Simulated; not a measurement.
# BAs under biaxial strain, [111] free, part 2 of 3

How do the gap, the valleys and the masses of BAs change in a film strained to its substrate, grown along [111]? The cell was relaxed beforehand at this level; its volume lies 0.3 % over that of the starting entry.

DFT r2SCAN, spin-orbit coupling, plane waves, PAW; PAW set soft_1.

So far, gap (eV): step 4 (band edges, strain +0 %) 1.31; step 6 (strain -0.005) 1.28; step 8 (strain 0.005) 1.30.

## Step 10: Band edges, strain -1 %

Contents of input.yaml:

```yaml
crystal:
  lattice:
    - [0.0193117102, 2.3866134467, 2.3866134467]
    - [2.3866134467, 0.0193117102, 2.3866134467]
    - [2.3866134467, 2.3866134467, 0.0193117102]
  atoms:
    - { symbol: B, position: [-0.0003417778, -0.0003417778, -0.0003417778] }
    - { symbol: As, position: [0.7503417778, 0.7503417778, 0.7503417778] }
kpoints:
  mp_grid: { grid: [8, 8, 8] }
hamiltonian:
  xc: r2scan
  pseudopotentials: { kind: paw_fr, paw: { folder: soft_1 } }
scf:
  occupations: { method: gaussian, width: 0.01 }
  n_extra_bands: 16
output:
  eigenvalues: true
  eigenstates:
    kpoints:
      - [-0.000862997, 0.398959366, 0.398959366]
      - [-0.000838408, 0.401998097, 0.401998097]
      - [0.002175734, 0.398983955, 0.401998097]
      - [0.002175734, 0.401998097, 0.398983955]
      - [0.001303097, 0.40112546, 0.40325678]
      - [-0.002994317, 0.401090687, 0.398959366]
      - [0.001303097, 0.40325678, 0.40112546]
      - [-0.002994317, 0.398959366, 0.401090687]
      [... 98 more points cut here ...]
magnetization:
  noncollinear: true
  spin_orbit: true
checkpoint:
  read: start.run
  write: ck
  compress: false
  write_wavefunctions: false
  write_every: 100000
```

Run with:

```sh
dft run input.yaml --threads 4 --pin off --max-ram 9216MiB --backend cpu --events-out ev --progress --plain --runs-dir out
```

Numbers of over 12 decimals in the logs are rounded to 6 here.

Output:

```text
[...]
Crystal: 2 atoms, lattice volume = 26.858 Å³
Basis set: ecut = 500 eV, 677 PW (Γ), exchange–correlation on 100×100×100 points (64 copies of the dense FFT grid, shifted against one another)
Bands: 34, of which v1, the nominal top of the filled ones, is band 18 counted from 1 (17 counted from 0)
Symmetry: 6 space group operations + 6 with time reversal
[...]
k-point 0: bands = [... 14 lower, 10.8873, 10.8873, 10.9445, 10.9445, 14.1063, 14.1063, 14.3455, 14.3455, ... 12 higher]
  k-point 1: bands = [... 14 lower, 10.2667, 10.2709, 10.4274, 10.4298, 14.4702, 14.5164, 14.8039, 14.8660, ... 12 higher]
  k-point 2: bands = [... 14 lower, 9.4953, 9.4963, 9.6503, 9.6525, 14.2145, 14.2212, 15.6860, 15.6986, ... 12 higher]
  k-point 64: bands = [... 14 lower, 8.8877, 8.8877, 9.0340, 9.0340, 14.0708, 14.0708, 15.9495, 15.9495, ... 12 higher]
[key lines of the parts left out:]
SCF converged after 2 iterations
Magnetization: |M| = 0.0000 μB,  M = (+0.0000, +0.0000, +0.0000) μB
Free energy (F): -5018.336904 eV
Fermi energy:    11.575257 eV
```

Elapsed: 31 s, on 4 threads of Intel Xeon at 2.50GHz (Skylake/Cascade Lake), shared host; peak memory 0.59 GiB; 93 s of CPU time.

Principal masses from central differences at 0.008 and 0.03 1/Å; none where several bands meet, where no mass tensor could be fitted or where the gap at the point is too small for a parabola. Band extrema:

| band | point | k1 | k2 | k3 | valleys in the zone | degeneracy | E - E_VBM (eV) | direct gap there (eV) | m1 (m_e) | m2 (m_e) | m3 (m_e) | DOS mass of one valley (m_e) | conductivity mass (m_e) | non-parabolicity (1/eV) |
| --- | --- | --- | --- | --- | --- | --- | --- | --- | --- | --- | --- | --- | --- | --- |
| conduction | Γ-X | -9.00e-4 | 0.399 | 0.399 | 6 | 2 | 1.248 | 5.391 | 0.189 | 0.232 | 1.1 | 0.364 | 0.285 | - |
| valence | Γ | 0 | 0 | 0 | 1 | 2 | 0 | 3.162 | 0.169 | 0.169 | 0.538 | 0.249 | 0.22 | - |

The gap is 1.248 eV, -59 meV against the first member of the series.

## Step 11: Cell, strain +1 %

input.yaml, the sections that differ from step 10:

```yaml
crystal:
  lattice:
    - [-0.0191525547, 2.3959734594, 2.3959734594]
    - [2.3959734594, -0.0191525547, 2.3959734594]
    - [2.3959734594, 2.3959734594, -0.0191525547]
  atoms:
    - { symbol: B, position: [0.0, 0.0, 0.0] }
    - { symbol: As, position: [0.75, 0.75, 0.75] }
scf:
  occupations: { method: gaussian, width: 0.02 }
output:
  forces: true
  stress: true
  eigenvalues: true
relax:
  adjacent_minimum: "off"
  f_tol: 0.001
  max_steps: 60
# kpoints, hamiltonian, magnetization: as in step 10
# checkpoint: removed
```

Output:

```text
[...]
Crystal: 2 atoms, lattice volume = 27.839 Å³
Basis set: ecut = 500 eV, 719 PW (Γ), exchange–correlation on 100×100×100 points (64 copies of the dense FFT grid, shifted against one another)
Bands: 26, of which v1, the nominal top of the filled ones, is band 18 counted from 1 (17 counted from 0)
[...]
k-point 64: bands = [... 14 lower, 8.2250, 8.2250, 8.3693, 8.3693, 12.9523, 12.9523, 15.2172, 15.2172, ... 4 higher]
--- Relaxed structure (4 steps of the walk, 4 accepted, 0 SCFs on fresh bases) ---
  F+E_penalty+E_count = -5018.33724114 eV   max|allowed force component| = 9.196e-5 eV/Å
  atoms:
    - { symbol: B, position: [0.000308955, 0.000308955, 0.000308955] }
    - { symbol: As, position: [0.749691, 0.749691, 0.749691] }
[key lines of the parts left out:]
SCF converged after 2 iterations
Magnetization: |M| = 0.0000 μB,  M = (+0.0000, +0.0000, +0.0000) μB
Free energy (F): -5018.337241 eV
Fermi energy:    11.031225 eV
P = ⅓ Tr σ = -2.4181 GPa (-24.181 kbar)
```

Elapsed: 80 s, on 4 threads; peak memory 0.6 GiB; 3.3 min of CPU time.

With a free strain of -0.20 %, built into this cell, the stress on the free axis is gone.

## Step 12: Band edges, strain +1 %

Contents of input.yaml:

```yaml
crystal:
  lattice:
    - [-0.0191525547, 2.3959734594, 2.3959734594]
    - [2.3959734594, -0.0191525547, 2.3959734594]
    - [2.3959734594, 2.3959734594, -0.0191525547]
  atoms:
    - { symbol: B, position: [0.0003089551, 0.0003089551, 0.0003089551] }
    - { symbol: As, position: [0.7496910449, 0.7496910449, 0.7496910449] }
kpoints:
  mp_grid: { grid: [8, 8, 8] }
hamiltonian:
  xc: r2scan
  pseudopotentials: { kind: paw_fr, paw: { folder: soft_1 } }
scf:
  occupations: { method: gaussian, width: 0.01 }
  n_extra_bands: 16
output:
  eigenvalues: true
  eigenstates:
    kpoints:
      - [0.000634139, 0.398050857, 0.398050857]
      - [0.000609753, 0.401101506, 0.401101506]
      - [0.003684787, 0.398026472, 0.401101506]
      - [0.003684787, 0.401101506, 0.398026472]
      - [0.002774029, 0.400190748, 0.402365125]
      - [-0.001540239, 0.400225235, 0.398050857]
      - [0.002774029, 0.402365125, 0.400190748]
      - [-0.001540239, 0.398050857, 0.400225235]
      [... 98 more points cut here ...]
magnetization:
  noncollinear: true
  spin_orbit: true
checkpoint:
  read: start.run
  write: ck
  compress: false
  write_wavefunctions: false
  write_every: 100000
```

Output:

```text
[...]
Crystal: 2 atoms, lattice volume = 27.839 Å³
Basis set: ecut = 500 eV, 719 PW (Γ), exchange–correlation on 100×100×100 points (64 copies of the dense FFT grid, shifted against one another)
Bands: 34, of which v1, the nominal top of the filled ones, is band 18 counted from 1 (17 counted from 0)
Symmetry: 6 space group operations + 6 with time reversal
[...]
k-point 0: bands = [... 14 lower, 10.3212, 10.3212, 10.3829, 10.3829, 13.5400, 13.5400, 13.7011, 13.7011, ... 12 higher]
  k-point 1: bands = [... 14 lower, 9.7618, 9.7641, 9.9142, 9.9166, 13.8435, 13.8746, 14.2119, 14.2317, ... 12 higher]
  k-point 2: bands = [... 14 lower, 9.0281, 9.0288, 9.1775, 9.1796, 13.5567, 13.5626, 15.0705, 15.0763, ... 12 higher]
  k-point 64: bands = [... 14 lower, 8.2250, 8.2250, 8.3693, 8.3693, 12.9523, 12.9523, 15.2172, 15.2172, ... 12 higher]
[key lines of the parts left out:]
SCF converged after 2 iterations
Magnetization: |M| = 0.0000 μB,  M = (+0.0000, +0.0000, +0.0000) μB
Free energy (F): -5018.337241 eV
Fermi energy:    11.031429 eV
```

Run time: 28 s. Hardware: 4 threads; peak memory 0.6 GiB; 96 s of CPU time.

Principal masses from central differences at 0.008 and 0.03 1/Å; none where several bands meet, where no mass tensor could be fitted or where the gap at the point is too small for a parabola. Band extrema:

| band | point | k1 | k2 | k3 | valleys in the zone | degeneracy | E - E_VBM (eV) | direct gap there (eV) | m1 (m_e) | m2 (m_e) | m3 (m_e) | DOS mass of one valley (m_e) | conductivity mass (m_e) | non-parabolicity (1/eV) |
| --- | --- | --- | --- | --- | --- | --- | --- | --- | --- | --- | --- | --- | --- | --- |
| conduction | Γ-X | 6.00e-4 | 0.3981 | 0.3981 | 6 | 2 | 1.285 | 5.274 | 0.192 | 0.232 | 1.09 | 0.365 | 0.288 | - |
| valence | Γ | 0 | 0 | 0 | 1 | 2 | 0 | 3.157 | 0.125 | 0.35 | 0.35 | 0.248 | 0.219 | - |

The gap is 1.285 eV, -21 meV against the first member of the series.

## Step 13: Cell, strain -1.5 %

input.yaml, the sections that differ from step 12:

```yaml
crystal:
  lattice:
    - [0.0290021114, 2.3843477786, 2.3843477786]
    - [2.3843477786, 0.0290021114, 2.3843477786]
    - [2.3843477786, 2.3843477786, 0.0290021114]
  atoms:
    - { symbol: B, position: [0.0, 0.0, 0.0] }
    - { symbol: As, position: [0.75, 0.75, 0.75] }
scf:
  occupations: { method: gaussian, width: 0.02 }
output:
  forces: true
  stress: true
  eigenvalues: true
relax:
  adjacent_minimum: "off"
  f_tol: 0.001
  max_steps: 60
# kpoints, hamiltonian, magnetization: as in step 12
# checkpoint: removed
```

Output:

```text
[...]
Crystal: 2 atoms, lattice volume = 26.616 Å³
Basis set: ecut = 500 eV, 677 PW (Γ), exchange–correlation on 100×100×100 points (64 copies of the dense FFT grid, shifted against one another)
Bands: 26, of which v1, the nominal top of the filled ones, is band 18 counted from 1 (17 counted from 0)
[...]
k-point 64: bands = [... 14 lower, 9.0613, 9.0613, 9.2081, 9.2081, 14.3624, 14.3624, 16.1402, 16.1402, ... 4 higher]
--- Relaxed structure (4 steps of the walk, 4 accepted, 0 SCFs on fresh bases) ---
  F+E_penalty+E_count = -5018.32839327 eV   max|allowed force component| = 1.119e-4 eV/Å
  atoms:
    - { symbol: B, position: [-0.000525208, -0.000525208, -0.000525208] }
    - { symbol: As, position: [0.750525, 0.750525, 0.750525] }
[key lines of the parts left out:]
SCF converged after 2 iterations
Magnetization: |M| = 0.0000 μB,  M = (+0.0000, +0.0000, +0.0000) μB
Free energy (F): -5018.328393 eV
Fermi energy:    11.722110 eV
P = ⅓ Tr σ = 4.0716 GPa (40.716 kbar)
```

The job ended after 61 s (4 threads; peak memory 0.6 GiB; 3.3 min of CPU time).

With a free strain of +0.32 %, built into this cell, the stress on the free axis is gone.

## Step 14: Band edges, strain -1.5 %

Contents of input.yaml:

```yaml
crystal:
  lattice:
    - [0.0290021114, 2.3843477786, 2.3843477786]
    - [2.3843477786, 0.0290021114, 2.3843477786]
    - [2.3843477786, 2.3843477786, 0.0290021114]
  atoms:
    - { symbol: B, position: [-0.0005252079, -0.0005252079, -0.0005252079] }
    - { symbol: As, position: [0.7505252079, 0.7505252079, 0.7505252079] }
kpoints:
  mp_grid: { grid: [8, 8, 8] }
hamiltonian:
  xc: r2scan
  pseudopotentials: { kind: paw_fr, paw: { folder: soft_1 } }
scf:
  occupations: { method: gaussian, width: 0.01 }
  n_extra_bands: 16
output:
  eigenvalues: true
  eigenstates:
    kpoints:
      - [-0.001449516, 0.400963985, 0.400963985]
      - [-0.001412589, 0.403999831, 0.403999831]
      - [0.00158633, 0.401000912, 0.403999831]
      - [0.00158633, 0.403999831, 0.401000912]
      - [0.000723262, 0.403136764, 0.40525732]
      - [-0.003570072, 0.403084541, 0.400963985]
      - [0.000723262, 0.40525732, 0.403136764]
      - [-0.003570072, 0.400963985, 0.403084541]
      [... 98 more points cut here ...]
magnetization:
  noncollinear: true
  spin_orbit: true
checkpoint:
  read: start.run
  write: ck
  compress: false
  write_wavefunctions: false
  write_every: 100000
```

Output:

```text
[...]
Crystal: 2 atoms, lattice volume = 26.616 Å³
Basis set: ecut = 500 eV, 677 PW (Γ), exchange–correlation on 100×100×100 points (64 copies of the dense FFT grid, shifted against one another)
Bands: 34, of which v1, the nominal top of the filled ones, is band 18 counted from 1 (17 counted from 0)
Symmetry: 6 space group operations + 6 with time reversal
[...]
k-point 0: bands = [... 14 lower, 11.0302, 11.0302, 11.1087, 11.1087, 14.1928, 14.1928, 14.5175, 14.5175, ... 12 higher]
  k-point 1: bands = [... 14 lower, 10.3799, 10.3866, 10.5720, 10.5748, 14.5896, 14.6541, 14.9389, 15.0246, ... 12 higher]
  k-point 2: bands = [... 14 lower, 9.6058, 9.6072, 9.7800, 9.7823, 14.3763, 14.3865, 15.8175, 15.8362, ... 12 higher]
  k-point 64: bands = [... 14 lower, 9.0613, 9.0613, 9.2081, 9.2081, 14.3624, 14.3624, 16.1402, 16.1402, ... 12 higher]
[key lines of the parts left out:]
SCF converged after 2 iterations
Magnetization: |M| = 0.0000 μB,  M = (+0.0000, +0.0000, +0.0000) μB
Free energy (F): -5018.328393 eV
Fermi energy:    11.722294 eV
```

Run time: 29 s. Hardware: 4 threads; peak memory 0.59 GiB.

Principal masses from central differences at 0.008 and 0.03 1/Å; none where several bands meet, where no mass tensor could be fitted or where the gap at the point is too small for a parabola. Band extrema:

| band | point | k1 | k2 | k3 | valleys in the zone | degeneracy | E - E_VBM (eV) | direct gap there (eV) | m1 (m_e) | m2 (m_e) | m3 (m_e) | DOS mass of one valley (m_e) | conductivity mass (m_e) | non-parabolicity (1/eV) |
| --- | --- | --- | --- | --- | --- | --- | --- | --- | --- | --- | --- | --- | --- | --- |
| conduction | Γ-X | -0.0014 | 0.401 | 0.401 | 6 | 2 | 1.21 | 5.396 | 0.18 | 0.248 | 1.14 | 0.371 | 0.287 | - |
| valence | Γ | 0 | 0 | 0 | 1 | 2 | 0 | 3.084 | 0.17 | 0.17 | 0.542 | 0.251 | 0.221 | - |

The gap is 1.210 eV, -96 meV against the first member of the series.

## Step 15: Cell, strain +1.5 %

input.yaml, the sections that differ from step 14:

```yaml
crystal:
  lattice:
    - [-0.0286877586, 2.3983943249, 2.3983943249]
    - [2.3983943249, -0.0286877586, 2.3983943249]
    - [2.3983943249, 2.3983943249, -0.0286877586]
  atoms:
    - { symbol: B, position: [0.0, 0.0, 0.0] }
    - { symbol: As, position: [0.75, 0.75, 0.75] }
scf:
  occupations: { method: gaussian, width: 0.02 }
output:
  forces: true
  stress: true
  eigenvalues: true
relax:
  adjacent_minimum: "off"
  f_tol: 0.001
  max_steps: 60
# kpoints, hamiltonian, magnetization: as in step 14
# checkpoint: removed
```

Output:

```text
[...]
Crystal: 2 atoms, lattice volume = 28.088 Å³
Basis set: ecut = 500 eV, 719 PW (Γ), exchange–correlation on 100×100×100 points (64 copies of the dense FFT grid, shifted against one another)
Bands: 26, of which v1, the nominal top of the filled ones, is band 18 counted from 1 (17 counted from 0)
[...]
k-point 64: bands = [... 14 lower, 8.0667, 8.0667, 8.2106, 8.2106, 12.6843, 12.6843, 15.0413, 15.0413, ... 4 higher]
--- Relaxed structure (4 steps of the walk, 4 accepted, 0 SCFs on fresh bases) ---
  F+E_penalty+E_count = -5018.32951871 eV   max|allowed force component| = 1.601e-4 eV/Å
  atoms:
    - { symbol: B, position: [0.000452091, 0.000452091, 0.000452091] }
    - { symbol: As, position: [0.749548, 0.749548, 0.749548] }
[key lines of the parts left out:]
SCF converged after 2 iterations
Magnetization: |M| = 0.0000 μB,  M = (+0.0000, +0.0000, +0.0000) μB
Free energy (F): -5018.329519 eV
Fermi energy:    10.904946 eV
P = ⅓ Tr σ = -3.5430 GPa (-35.430 kbar)
```

The job ended after 67 s (4 threads; peak memory 0.61 GiB; 3.3 min of CPU time).

With a free strain of -0.30 %, built into this cell, the stress on the free axis is gone.

## Step 16: Band edges, strain +1.5 %

Contents of input.yaml:

```yaml
crystal:
  lattice:
    - [-0.0286877586, 2.3983943249, 2.3983943249]
    - [2.3983943249, -0.0286877586, 2.3983943249]
    - [2.3983943249, 2.3983943249, -0.0286877586]
  atoms:
    - { symbol: B, position: [0.0004520907, 0.0004520907, 0.0004520907] }
    - { symbol: As, position: [0.7495479093, 0.7495479093, 0.7495479093] }
kpoints:
  mp_grid: { grid: [8, 8, 8] }
hamiltonian:
  xc: r2scan
  pseudopotentials: { kind: paw_fr, paw: { folder: soft_1 } }
scf:
  occupations: { method: gaussian, width: 0.01 }
  n_extra_bands: 16
output:
  eigenvalues: true
  eigenstates:
    kpoints:
      - [0.000819018, 0.399616683, 0.399616683]
      - [0.000782491, 0.402670414, 0.402670414]
      - [0.003872748, 0.399580157, 0.402670414]
      - [0.003872748, 0.402670414, 0.399580157]
      - [0.002952503, 0.401750169, 0.40393531]
      - [-0.001366124, 0.401801825, 0.399616683]
      - [0.002952503, 0.40393531, 0.401750169]
      - [-0.001366124, 0.399616683, 0.401801825]
      [... 98 more points cut here ...]
magnetization:
  noncollinear: true
  spin_orbit: true
checkpoint:
  read: start.run
  write: ck
  compress: false
  write_wavefunctions: false
  write_every: 100000
```

Output:

```text
[...]
Crystal: 2 atoms, lattice volume = 28.088 Å³
Basis set: ecut = 500 eV, 719 PW (Γ), exchange–correlation on 100×100×100 points (64 copies of the dense FFT grid, shifted against one another)
Bands: 34, of which v1, the nominal top of the filled ones, is band 18 counted from 1 (17 counted from 0)
Symmetry: 6 space group operations + 6 with time reversal
[...]
k-point 0: bands = [... 14 lower, 10.1732, 10.1732, 10.2630, 10.2630, 13.3709, 13.3709, 13.5238, 13.5238, ... 12 higher]
  k-point 1: bands = [... 14 lower, 9.6292, 9.6321, 9.7955, 9.7986, 13.6643, 13.7044, 14.0338, 14.0540, ... 12 higher]
  k-point 2: bands = [... 14 lower, 8.9090, 8.9101, 9.0662, 9.0684, 13.3899, 13.3984, 14.8939, 14.9004, ... 12 higher]
  k-point 64: bands = [... 14 lower, 8.0667, 8.0667, 8.2106, 8.2106, 12.6843, 12.6843, 15.0413, 15.0413, ... 12 higher]
[key lines of the parts left out:]
SCF converged after 2 iterations
Magnetization: |M| = 0.0000 μB,  M = (+0.0000, +0.0000, +0.0000) μB
Free energy (F): -5018.329519 eV
Fermi energy:    10.905152 eV
```

It took 30 s on 4 threads; peak memory 0.6 GiB.

Principal masses from central differences at 0.008 and 0.03 1/Å; none where several bands meet, where no mass tensor could be fitted or where the gap at the point is too small for a parabola. Band extrema:

| band | point | k1 | k2 | k3 | valleys in the zone | degeneracy | E - E_VBM (eV) | direct gap there (eV) | m1 (m_e) | m2 (m_e) | m3 (m_e) | DOS mass of one valley (m_e) | conductivity mass (m_e) | non-parabolicity (1/eV) |
| --- | --- | --- | --- | --- | --- | --- | --- | --- | --- | --- | --- | --- | --- | --- |
| conduction | Γ-X | 8.00e-4 | 0.3996 | 0.3996 | 6 | 2 | 1.271 | 5.225 | 0.185 | 0.247 | 1.12 | 0.371 | 0.29 | - |
| valence | Γ | 0 | 0 | 0 | 1 | 2 | 0 | 3.108 | 0.124 | 0.358 | 0.358 | 0.252 | 0.22 | - |

The gap is 1.271 eV, -35 meV against the first member of the series.

## Step 17: Cell, strain -2 %

input.yaml, the sections that differ from step 16:

```yaml
crystal:
  lattice:
    - [0.0387355065, 2.3821251043, 2.3821251043]
    - [2.3821251043, 0.0387355065, 2.3821251043]
    - [2.3821251043, 2.3821251043, 0.0387355065]
  atoms:
    - { symbol: B, position: [0.0, 0.0, 0.0] }
    - { symbol: As, position: [0.75, 0.75, 0.75] }
scf:
  occupations: { method: gaussian, width: 0.02 }
output:
  forces: true
  stress: true
  eigenvalues: true
relax:
  adjacent_minimum: "off"
  f_tol: 0.001
  max_steps: 60
# kpoints, hamiltonian, magnetization: as in step 16
# checkpoint: removed
```

Output:

```text
[...]
Crystal: 2 atoms, lattice volume = 26.375 Å³
Basis set: ecut = 500 eV, 665 PW (Γ), exchange–correlation on 100×100×100 points (64 copies of the dense FFT grid, shifted against one another)
Bands: 26, of which v1, the nominal top of the filled ones, is band 18 counted from 1 (17 counted from 0)
[...]
k-point 64: bands = [... 14 lower, 9.2381, 9.2381, 9.3853, 9.3853, 14.6586, 14.6586, 16.3338, 16.3338, ... 4 higher]
--- Relaxed structure (4 steps of the walk, 4 accepted, 0 SCFs on fresh bases) ---
  F+E_penalty+E_count = -5018.31625426 eV   max|allowed force component| = 6.012e-4 eV/Å
  atoms:
    - { symbol: B, position: [-0.000712448, -0.000712448, -0.000712448] }
    - { symbol: As, position: [0.750712, 0.750712, 0.750712] }
[key lines of the parts left out:]
SCF converged after 2 iterations
Magnetization: |M| = 0.0000 μB,  M = (+0.0000, +0.0000, +0.0000) μB
Free energy (F): -5018.316254 eV
Fermi energy:    11.870255 eV
P = ⅓ Tr σ = 5.5537 GPa (55.537 kbar)
```

The job ended after 72 s (4 threads; peak memory 0.6 GiB; 3.4 min of CPU time).

With a free strain of +0.43 %, built into this cell, the stress on the free axis is gone.

[end of part 2 of 3]

[Launcher and loader lines and one remark on files are left out of these logs.]

[Logs are printed without paths, hosts, clocks, repeated set-up lines and the standing remarks that a program may print on its own settings, such as how far it seeks lower states.]

[Hosts, paths, dates, database ids (printed as entryN), source tags and the programs' standing remarks are cut or masked in the printed files.]
